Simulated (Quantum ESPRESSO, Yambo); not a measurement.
AgBr (Fm-3m), treated twice.

The database entry behind the starting cell differs from later determinations by our own check (about 0.6 % short of the room-temperature cell), so it need not match the best structure at ambient conditions.

```xyz
2
Lattice="0.0000 2.8702 2.8702 2.8702 0.0000 2.8702 2.8702 2.8702 0.0000" Properties=species:S:1:pos:R:3 pbc="T T T"
Ag    0.0000    0.0000    0.0000
Br    2.8702    2.8702    2.8702
```

The cell and positions come from the Crystallography Open Database and are kept as given unless a step says otherwise.

The first (Yambo, G0W0 on PBE, norm-conserving files, 4×4×4 mesh, 136 bands, screening to 142.9 eV, Godby-Needs plasmon pole) moved the gap on the mesh from 0.67 eV to 1.63 eV.

What gap does the second give (Yambo, G0W0 on PBE with spin-orbit coupling, norm-conserving files, 4×4×4 mesh, 112 bands, screening to 88.4 eV, Godby-Needs plasmon pole)?

1.47 eV, that is −0.16 eV from the first. Spin-orbit coupling splits the edge states.

In the G0W0 run levels were corrected at 2 k points alone, so a gap called «on the mesh» is the least over those, and an edge elsewhere would be missed.

The 4×4×4 mesh is coarse for this cell, which bears on the long-range parts of exchange and screening.

Wall times in the study that this comes from, which may hold more runs than are used here (AgBr, 2 atoms, cutoff 74 Ry), all on 4 MPI ranks of Arm Neoverse V1, shared host:

| program | run | level | k-mesh | bands | wall time |
| --- | --- | --- | --- | --- | --- |
| Quantum ESPRESSO's pw.x | SCF | PBE | 6×6×6 | – | 5.3 s |
| Quantum ESPRESSO's pw.x | states at fixed density | PBE | 4×4×4 | 136 | 9 s |
| Quantum ESPRESSO's pw.x | SCF | PBE, spin-orbit | 6×6×6 | – | 20 s |
| Quantum ESPRESSO's pw.x | states at fixed density | PBE, spin-orbit | 4×4×4 | 272 | 53 s |

Each time is that of one step. Some steps read the files of earlier runs, which need not all be listed here.

[Paths, hosts, dates, memory and timing lines, banners, echoed tables and standing remarks are left out of the program output.]

[Logs are printed without paths, hosts, clocks, repeated set-up lines and the standing remarks that a program may print on its own settings, such as how far it seeks lower states.]

[Runs of the session that timed out or met a known fault of the program may be left out.]

[Hosts, paths, dates, database ids (printed as entryN), source tags and the programs' standing remarks are cut or masked in the printed files.]

[This study's Quantum ESPRESSO runs used version 7.5.]
